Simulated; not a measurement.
# Preparing Al2O3 (R-3c) as a host crystal, part 2 of 3

Aim: the runs on the perfect crystal Al2O3 (R-3c) that a defect calculation needs first.

Plane-wave PAW DFT, LDA; relaxation of the host's cell and atoms (the session's first sound run).

So far: The starting structure; Host cell relaxation; Primitive cell on a dense mesh.

### 4. Self-consistent run

This step: plane-wave PAW DFT, LDA; single point of the defect-free supercell, a test of its k-points.

System of this step: Al2O3 (R-3c). The cell holds 80 atoms: 32 Al and 48 O. Its edges and angles: a = 10.183 Å, b = 10.183 Å, c = 10.183 Å, α = 55.3°, β = 55.3°, γ = 55.3°.

Contents of pristine.sampling/input.yaml:

```yaml
crystal:
  lattice:
    - [4.7292417105, 2.7304289746, 8.5945411704]
    - [-4.7292417105, 2.7304289746, 8.5945411704]
    - [0.0, -5.4608579492, 8.5945411704]
  atoms:
    - { symbol: Al, position: [0.323987302, 0.323987302, 0.323987302] }
    - { symbol: Al, position: [0.426012698, 0.426012698, 0.426012698] }
    - { symbol: Al, position: [0.073987302, 0.073987302, 0.073987302] }
    - { symbol: Al, position: [0.176012698, 0.176012698, 0.176012698] }
    - { symbol: O, position: [0.2220706784, 0.0279293216, 0.375] }
    - { symbol: O, position: [0.4720706784, 0.125, 0.2779293216] }
    - { symbol: O, position: [0.0279293216, 0.375, 0.2220706784] }
    - { symbol: O, position: [0.375, 0.2220706784, 0.0279293216] }
    - { symbol: O, position: [0.125, 0.2779293216, 0.4720706784] }
    - { symbol: O, position: [0.2779293216, 0.4720706784, 0.125] }
    - { symbol: Al, position: [0.323987302, 0.323987302, 0.823987302] }
    - { symbol: Al, position: [0.426012698, 0.426012698, 0.926012698] }
    - { symbol: Al, position: [0.073987302, 0.073987302, 0.573987302] }
    - { symbol: Al, position: [0.176012698, 0.176012698, 0.676012698] }
    - { symbol: O, position: [0.2220706784, 0.0279293216, 0.875] }
    - { symbol: O, position: [0.4720706784, 0.125, 0.7779293216] }
    - { symbol: O, position: [0.0279293216, 0.375, 0.7220706784] }
    - { symbol: O, position: [0.375, 0.2220706784, 0.5279293216] }
    - { symbol: O, position: [0.125, 0.2779293216, 0.9720706784] }
    - { symbol: O, position: [0.2779293216, 0.4720706784, 0.625] }
    - { symbol: Al, position: [0.323987302, 0.823987302, 0.323987302] }
    - { symbol: Al, position: [0.426012698, 0.926012698, 0.426012698] }
    - { symbol: Al, position: [0.073987302, 0.573987302, 0.073987302] }
    - { symbol: Al, position: [0.176012698, 0.676012698, 0.176012698] }
    - { symbol: O, position: [0.2220706784, 0.5279293216, 0.375] }
    - { symbol: O, position: [0.4720706784, 0.625, 0.2779293216] }
    - { symbol: O, position: [0.0279293216, 0.875, 0.2220706784] }
    - { symbol: O, position: [0.375, 0.7220706784, 0.0279293216] }
    - { symbol: O, position: [0.125, 0.7779293216, 0.4720706784] }
    - { symbol: O, position: [0.2779293216, 0.9720706784, 0.125] }
    - { symbol: Al, position: [0.323987302, 0.823987302, 0.823987302] }
    - { symbol: Al, position: [0.426012698, 0.926012698, 0.926012698] }
    - { symbol: Al, position: [0.073987302, 0.573987302, 0.573987302] }
    - { symbol: Al, position: [0.176012698, 0.676012698, 0.676012698] }
    - { symbol: O, position: [0.2220706784, 0.5279293216, 0.875] }
    - { symbol: O, position: [0.4720706784, 0.625, 0.7779293216] }
    - { symbol: O, position: [0.0279293216, 0.875, 0.7220706784] }
    - { symbol: O, position: [0.375, 0.7220706784, 0.5279293216] }
    - { symbol: O, position: [0.125, 0.7779293216, 0.9720706784] }
    - { symbol: O, position: [0.2779293216, 0.9720706784, 0.625] }
    - { symbol: Al, position: [0.823987302, 0.323987302, 0.323987302] }
    - { symbol: Al, position: [0.926012698, 0.426012698, 0.426012698] }
    - { symbol: Al, position: [0.573987302, 0.073987302, 0.073987302] }
    - { symbol: Al, position: [0.676012698, 0.176012698, 0.176012698] }
    - { symbol: O, position: [0.7220706784, 0.0279293216, 0.375] }
    - { symbol: O, position: [0.9720706784, 0.125, 0.2779293216] }
    - { symbol: O, position: [0.5279293216, 0.375, 0.2220706784] }
    - { symbol: O, position: [0.875, 0.2220706784, 0.0279293216] }
    - { symbol: O, position: [0.625, 0.2779293216, 0.4720706784] }
    - { symbol: O, position: [0.7779293216, 0.4720706784, 0.125] }
    - { symbol: Al, position: [0.823987302, 0.323987302, 0.823987302] }
    - { symbol: Al, position: [0.926012698, 0.426012698, 0.926012698] }
    - { symbol: Al, position: [0.573987302, 0.073987302, 0.573987302] }
    - { symbol: Al, position: [0.676012698, 0.176012698, 0.676012698] }
    - { symbol: O, position: [0.7220706784, 0.0279293216, 0.875] }
    - { symbol: O, position: [0.9720706784, 0.125, 0.7779293216] }
    - { symbol: O, position: [0.5279293216, 0.375, 0.7220706784] }
    - { symbol: O, position: [0.875, 0.2220706784, 0.5279293216] }
    - { symbol: O, position: [0.625, 0.2779293216, 0.9720706784] }
    - { symbol: O, position: [0.7779293216, 0.4720706784, 0.625] }
    - { symbol: Al, position: [0.823987302, 0.823987302, 0.323987302] }
    - { symbol: Al, position: [0.926012698, 0.926012698, 0.426012698] }
    - { symbol: Al, position: [0.573987302, 0.573987302, 0.073987302] }
    - { symbol: Al, position: [0.676012698, 0.676012698, 0.176012698] }
    - { symbol: O, position: [0.7220706784, 0.5279293216, 0.375] }
    - { symbol: O, position: [0.9720706784, 0.625, 0.2779293216] }
    - { symbol: O, position: [0.5279293216, 0.875, 0.2220706784] }
    - { symbol: O, position: [0.875, 0.7220706784, 0.0279293216] }
    - { symbol: O, position: [0.625, 0.7779293216, 0.4720706784] }
    - { symbol: O, position: [0.7779293216, 0.9720706784, 0.125] }
    - { symbol: Al, position: [0.823987302, 0.823987302, 0.823987302] }
    - { symbol: Al, position: [0.926012698, 0.926012698, 0.926012698] }
    - { symbol: Al, position: [0.573987302, 0.573987302, 0.573987302] }
    - { symbol: Al, position: [0.676012698, 0.676012698, 0.676012698] }
    - { symbol: O, position: [0.7220706784, 0.5279293216, 0.875] }
    - { symbol: O, position: [0.9720706784, 0.625, 0.7779293216] }
    - { symbol: O, position: [0.5279293216, 0.875, 0.7220706784] }
    - { symbol: O, position: [0.875, 0.7220706784, 0.5279293216] }
    - { symbol: O, position: [0.625, 0.7779293216, 0.9720706784] }
    - { symbol: O, position: [0.7779293216, 0.9720706784, 0.625] }
basis:
  ecutwfc: 420
  xc_grid: 2
hamiltonian:
  xc: lda
kpoints:
  mp_grid: { grid: [1, 1, 1] }
scf:
  occupations: { method: fermi_dirac, width: 0.01 }
  max_iter: 80
```

On the command line:

```bash
$ dft run input.yaml --threads 4 --pin off --max-ram 7536MiB --backend cpu --events-out ev --progress --plain --runs-dir out
```

Numbers of over 12 decimals in the logs are rounded to 6 here.

Output:

```text
[...]
Crystal: 80 atoms, lattice volume = 665.881 Å³
Basis set: ecut = 420 eV, 12965 PW (Γ), exchange–correlation on 144×144×144 points (8 copies of the dense FFT grid, shifted against one another)
Bands: 272, of which v1, the nominal top of the filled ones, is band 192 counted from 1 (191 counted from 0)
Symmetry: 96 space group operations
[...]
k-points: 1
[...]
SCF iter   1: F=—  HF=-43198.907556 eV  |F-HF|=—  |Δ(HF+E_count)|=         —  Δρ=1.68e-2  dr2=1.60e0  ethr=1.77e-3  ⟨swp⟩=8.0  Hψ=1426  notcnv=0  defer=16
[...]
SCF iter   6: F=-43198.397083 eV  HF=-43198.397083 eV  |F-HF|=1.68e-8  |Δ(HF+E_count)|=   4.44e-8  Δρ=2.96e-6  dr2=6.10e-8  ethr=1.73e-10  ⟨swp⟩=2.0  Hψ=418  notcnv=0
SCF 1 converged in 6 iterations: F = -43198.397083 eV  dr2 = 6.10e-8
[...]
SCF converged after 6 iterations
Free energy (F): -43198.397083 eV
[...]
Internal energy: -43198.397083 eV  (E = F + TS)
E sigma→0 (E₀):  -43198.397083 eV
Fermi energy:    10.888385 eV
[...]
```

Wall time 1.1 s (4 threads of AMD EPYC 9R45, shared host); peak memory 0.84 GiB; 3.7 s of CPU time.

Numbers from this step:

* energy over dense mesh: 0.005716 eV/atom

### 5. Defect free supercell relaxed from its symmetric sites

This cell, the one that will hold the defects, is built from the relaxed host. Its coarser k-points can move the atoms a little, so it is relaxed from the symmetric sites, as the reference for the test of stability.

This step: plane-wave PAW DFT, LDA; relaxation of the defect-free supercell from its symmetric sites.

pristine.symmetric/input.yaml, as its differences from pristine.sampling/input.yaml of step 4:

```diff
@@ -96 +96,12 @@
   max_iter: 80
+output:
+  forces: true
+relax:
+  f_tol: 0.01
+  max_steps: 60
+  escape_saddle: false
+checkpoint:
+  write: "../pristine.symmetric.run"
+  compress: false
+  write_wavefunctions: false
+  write_every: 100000
```

Output:

```text
[...]
Crystal: 80 atoms, lattice volume = 665.881 Å³
Basis set: ecut = 420 eV, 12965 PW (Γ), exchange–correlation on 144×144×144 points (8 copies of the dense FFT grid, shifted against one another)
Bands: 272, of which v1, the nominal top of the filled ones, is band 192 counted from 1 (191 counted from 0)
Symmetry: 96 space group operations
[...]
k-points: 1
[...]
SCF iter   1: F=—  HF=-43198.907556 eV  |F-HF|=—  |Δ(HF+E_count)|=         —  Δρ=1.68e-2  dr2=1.60e0  ethr=1.77e-3  ⟨swp⟩=8.0  Hψ=1426  notcnv=0  defer=16
[...]
SCF iter   6: F=-43198.397083 eV  HF=-43198.397083 eV  |F-HF|=4.04e-9  |Δ(HF+E_count)|=   1.66e-7  Δρ=2.21e-6  dr2=3.12e-8  ethr=4.30e-10  ⟨swp⟩=1.0  Hψ=764  notcnv=0
SCF 1 converged in 6 iterations: F = -43198.397083 eV  dr2 = 3.12e-8
[...]
relax step   1: F+E_penalty+E_count = -43198.39708309 eV  Δ(F+E_penalty+E_count) = +0.000e0 eV  max|allowed force component| = 3.455e-2 eV/Å  Δτ_max = 0.0000 Å  (6 SCF iters, dr2 threshold 2.50e-6 eV, accepted)
[...]
relax step   2: F+E_penalty+E_count = -43198.39790573 eV  Δ(F+E_penalty+E_count) = -8.226e-4 eV  max|allowed force component| = 1.618e-2 eV/Å  Δτ_max = 0.0008 Å  (4 SCF iters, accepted)
relax step   3: F+E_penalty+E_count = -43198.39822811 eV  Δ(F+E_penalty+E_count) = -3.224e-4 eV  max|allowed force component| = 1.015e-2 eV/Å  Δτ_max = 0.0005 Å  (4 SCF iters, accepted)
SCF iter   1: F=—  HF=-43198.397798 eV  |F-HF|=—  |Δ(HF+E_count)|=         —  Δρ=5.41e-5  dr2=2.09e-5  ethr=1.61e-7  ⟨swp⟩=2.0  Hψ=516  notcnv=0  defer=76
[...]
SCF iter   3: F=-43198.398321 eV  HF=-43198.398321 eV  |F-HF|=6.86e-8  |Δ(HF+E_count)|=   2.11e-6  Δρ=4.69e-6  dr2=9.32e-8  ethr=2.60e-11  ⟨swp⟩=3.0  Hψ=979  notcnv=0
SCF 4 converged in 3 iterations: F = -43198.398321 eV  dr2 = 9.32e-8
relax step   4: F+E_penalty+E_count = -43198.39832084 eV  Δ(F+E_penalty+E_count) = -9.273e-5 eV  max|allowed force component| = 6.097e-5 eV/Å  Δτ_max = 0.0005 Å  (3 SCF iters, accepted)
SCF converged after 3 iterations
Free energy (F): -43198.398321 eV
[...]
Internal energy: -43198.398321 eV  (E = F + TS)
E sigma→0 (E₀):  -43198.398321 eV
Fermi energy:    10.891518 eV
[...]
--- Forces (eV/Å), atoms counted from 1 ---
  atom   1  Al     0.00000000    -0.00000000    -0.00006097
  atom   2  Al    -0.00000000     0.00000000     0.00006097
  atom   3  Al     0.00000000    -0.00000000    -0.00006097
  atom   4  Al     0.00000000     0.00000000     0.00006097
  atom   5  O      0.00000662     0.00000000    -0.00000000
  atom   6  O      0.00000331     0.00000573     0.00000000
  atom   7  O     -0.00000331    -0.00000573    -0.00000000
  atom   8  O     -0.00000331     0.00000573     0.00000000
  atom   9  O      0.00000331    -0.00000573    -0.00000000
  atom  10  O     -0.00000662    -0.00000000    -0.00000000
  atom  11  Al    -0.00000000    -0.00000000    -0.00006097
  atom  12  Al     0.00000000     0.00000000     0.00006097
  atom  13  Al     0.00000000    -0.00000000    -0.00006097
  atom  14  Al     0.00000000     0.00000000     0.00006097
  atom  15  O      0.00000662    -0.00000000    -0.00000000
  atom  16  O      0.00000331     0.00000573     0.00000000
  atom  17  O     -0.00000331    -0.00000573    -0.00000000
  atom  18  O     -0.00000331     0.00000573     0.00000000
  atom  19  O      0.00000331    -0.00000573    -0.00000000
  atom  20  O     -0.00000662     0.00000000    -0.00000000
  atom  21  Al     0.00000000    -0.00000000    -0.00006097
  atom  22  Al    -0.00000000     0.00000000     0.00006097
  atom  23  Al     0.00000000    -0.00000000    -0.00006097
  atom  24  Al    -0.00000000     0.00000000     0.00006097
  atom  25  O      0.00000662    -0.00000000    -0.00000000
  atom  26  O      0.00000331     0.00000573     0.00000000
  atom  27  O     -0.00000331    -0.00000573    -0.00000000
  atom  28  O     -0.00000331     0.00000573     0.00000000
  atom  29  O      0.00000331    -0.00000573    -0.00000000
  atom  30  O     -0.00000662     0.00000000     0.00000000
  atom  31  Al    -0.00000000    -0.00000000    -0.00006097
  atom  32  Al    -0.00000000     0.00000000     0.00006097
  atom  33  Al     0.00000000    -0.00000000    -0.00006097
  atom  34  Al    -0.00000000     0.00000000     0.00006097
  atom  35  O      0.00000662     0.00000000    -0.00000000
  atom  36  O      0.00000331     0.00000573     0.00000000
  atom  37  O     -0.00000331    -0.00000573    -0.00000000
  atom  38  O     -0.00000331     0.00000573     0.00000000
  atom  39  O      0.00000331    -0.00000573    -0.00000000
  atom  40  O     -0.00000662     0.00000000     0.00000000
[...]
atom  69  O      0.00000331    -0.00000573    -0.00000000
  atom  70  O     -0.00000662    -0.00000000     0.00000000
  atom  71  Al     0.00000000    -0.00000000    -0.00006097
  atom  72  Al    -0.00000000     0.00000000     0.00006097
  atom  73  Al     0.00000000    -0.00000000    -0.00006097
  atom  74  Al     0.00000000     0.00000000     0.00006097
  atom  75  O      0.00000662     0.00000000     0.00000000
  atom  76  O      0.00000331     0.00000573     0.00000000
  atom  77  O     -0.00000331    -0.00000573    -0.00000000
  atom  78  O     -0.00000331     0.00000573     0.00000000
  atom  79  O      0.00000331    -0.00000573    -0.00000000
  atom  80  O     -0.00000662    -0.00000000     0.00000000
  max |Σ_I F_I| component: 6.91e-19 eV/Å
--- Relaxed structure (4 steps of the walk, 4 accepted, 0 SCFs on fresh bases) ---
  F+E_penalty+E_count = -43198.39832084 eV   max|allowed force component| = 6.097e-5 eV/Å
  atoms:
    - { symbol: Al, position: [0.323973, 0.323973, 0.323973] }
    - { symbol: Al, position: [0.426027, 0.426027, 0.426027] }
    - { symbol: Al, position: [0.073973, 0.073973, 0.073973] }
    - { symbol: Al, position: [0.176027, 0.176027, 0.176027] }
    - { symbol: O, position: [0.221922, 0.028078, 0.375000] }
    - { symbol: O, position: [0.471922, 0.125000, 0.278078] }
    - { symbol: O, position: [0.028078, 0.375, 0.221922] }
    - { symbol: O, position: [0.375000, 0.221922, 0.028078] }
    - { symbol: O, position: [0.125, 0.278078, 0.471922] }
    - { symbol: O, position: [0.278078, 0.471922, 0.125] }
    - { symbol: Al, position: [0.323973, 0.323973, 0.823973] }
    - { symbol: Al, position: [0.426027, 0.426027, 0.926027] }
    - { symbol: Al, position: [0.073973, 0.073973, 0.573973] }
    - { symbol: Al, position: [0.176027, 0.176027, 0.676027] }
    - { symbol: O, position: [0.221922, 0.028078, 0.875000] }
    - { symbol: O, position: [0.471922, 0.125000, 0.778078] }
    - { symbol: O, position: [0.028078, 0.375000, 0.721922] }
    - { symbol: O, position: [0.375, 0.221922, 0.528078] }
    - { symbol: O, position: [0.125000, 0.278078, 0.971922] }
    - { symbol: O, position: [0.278078, 0.471922, 0.625] }
    - { symbol: Al, position: [0.323973, 0.823973, 0.323973] }
    - { symbol: Al, position: [0.426027, 0.926027, 0.426027] }
    - { symbol: Al, position: [0.073973, 0.573973, 0.073973] }
    - { symbol: Al, position: [0.176027, 0.676027, 0.176027] }
    - { symbol: O, position: [0.221922, 0.528078, 0.375] }
    - { symbol: O, position: [0.471922, 0.625, 0.278078] }
    - { symbol: O, position: [0.028078, 0.875, 0.221922] }
    - { symbol: O, position: [0.375000, 0.721922, 0.028078] }
    - { symbol: O, position: [0.125, 0.778078, 0.471922] }
    - { symbol: O, position: [0.278078, 0.971922, 0.125] }
    - { symbol: Al, position: [0.323973, 0.823973, 0.823973] }
    - { symbol: Al, position: [0.426027, 0.926027, 0.926027] }
    - { symbol: Al, position: [0.073973, 0.573973, 0.573973] }
    - { symbol: Al, position: [0.176027, 0.676027, 0.676027] }
    - { symbol: O, position: [0.221922, 0.528078, 0.875000] }
    - { symbol: O, position: [0.471922, 0.625, 0.778078] }
    - { symbol: O, position: [0.028078, 0.875000, 0.721922] }
    - { symbol: O, position: [0.375, 0.721922, 0.528078] }
    - { symbol: O, position: [0.125, 0.778078, 0.971922] }
    - { symbol: O, position: [0.278078, 0.971922, 0.625] }
    - { symbol: Al, position: [0.823973, 0.323973, 0.323973] }
    - { symbol: Al, position: [0.926027, 0.426027, 0.426027] }
    - { symbol: Al, position: [0.573973, 0.073973, 0.073973] }
    - { symbol: Al, position: [0.676027, 0.176027, 0.176027] }
    - { symbol: O, position: [0.721922, 0.028078, 0.375000] }
    - { symbol: O, position: [0.971922, 0.125000, 0.278078] }
    - { symbol: O, position: [0.528078, 0.375, 0.221922] }
    - { symbol: O, position: [0.875, 0.221922, 0.028078] }
    - { symbol: O, position: [0.625, 0.278078, 0.471922] }
    - { symbol: O, position: [0.778078, 0.471922, 0.125000] }
    - { symbol: Al, position: [0.823973, 0.323973, 0.823973] }
    - { symbol: Al, position: [0.926027, 0.426027, 0.926027] }
    - { symbol: Al, position: [0.573973, 0.073973, 0.573973] }
    - { symbol: Al, position: [0.676027, 0.176027, 0.676027] }
    - { symbol: O, position: [0.721922, 0.028078, 0.875000] }
    - { symbol: O, position: [0.971922, 0.125, 0.778078] }
    - { symbol: O, position: [0.528078, 0.375000, 0.721922] }
    - { symbol: O, position: [0.875, 0.221922, 0.528078] }
    - { symbol: O, position: [0.625, 0.278078, 0.971922] }
    - { symbol: O, position: [0.778078, 0.471922, 0.625] }
    - { symbol: Al, position: [0.823973, 0.823973, 0.323973] }
    - { symbol: Al, position: [0.926027, 0.926027, 0.426027] }
    - { symbol: Al, position: [0.573973, 0.573973, 0.073973] }
    - { symbol: Al, position: [0.676027, 0.676027, 0.176027] }
    - { symbol: O, position: [0.721922, 0.528078, 0.375000] }
    - { symbol: O, position: [0.971922, 0.625, 0.278078] }
    - { symbol: O, position: [0.528078, 0.875000, 0.221922] }
    - { symbol: O, position: [0.875000, 0.721922, 0.028078] }
    - { symbol: O, position: [0.625000, 0.778078, 0.471922] }
    - { symbol: O, position: [0.778078, 0.971922, 0.125000] }
    - { symbol: Al, position: [0.823973, 0.823973, 0.823973] }
    - { symbol: Al, position: [0.926027, 0.926027, 0.926027] }
    - { symbol: Al, position: [0.573973, 0.573973, 0.573973] }
    - { symbol: Al, position: [0.676027, 0.676027, 0.676027] }
    - { symbol: O, position: [0.721922, 0.528078, 0.875000] }
    - { symbol: O, position: [0.971922, 0.625, 0.778078] }
    - { symbol: O, position: [0.528078, 0.875000, 0.721922] }
    - { symbol: O, position: [0.875, 0.721922, 0.528078] }
    - { symbol: O, position: [0.625, 0.778078, 0.971922] }
    - { symbol: O, position: [0.778078, 0.971922, 0.625] }
```

The job ended after 3.9 s (4 threads; peak memory 0.88 GiB; 13 s of CPU time).

No atom moved by 0.005 Å in the relaxation.

(Part 2 of 3 ends here.)

[Logs are printed without paths, hosts, clocks, repeated set-up lines and the standing remarks that a program may print on its own settings, such as how far it seeks lower states.]

[Hosts, paths, dates, database ids (printed as entryN), source tags and the programs' standing remarks are cut or masked in the printed files.]

[Runs of the host that timed out are not shown.]

[For some hosts the program warned that the k-mesh of the response run may be too coarse for force constants and the static dielectric constant; such warnings are not always shown.]
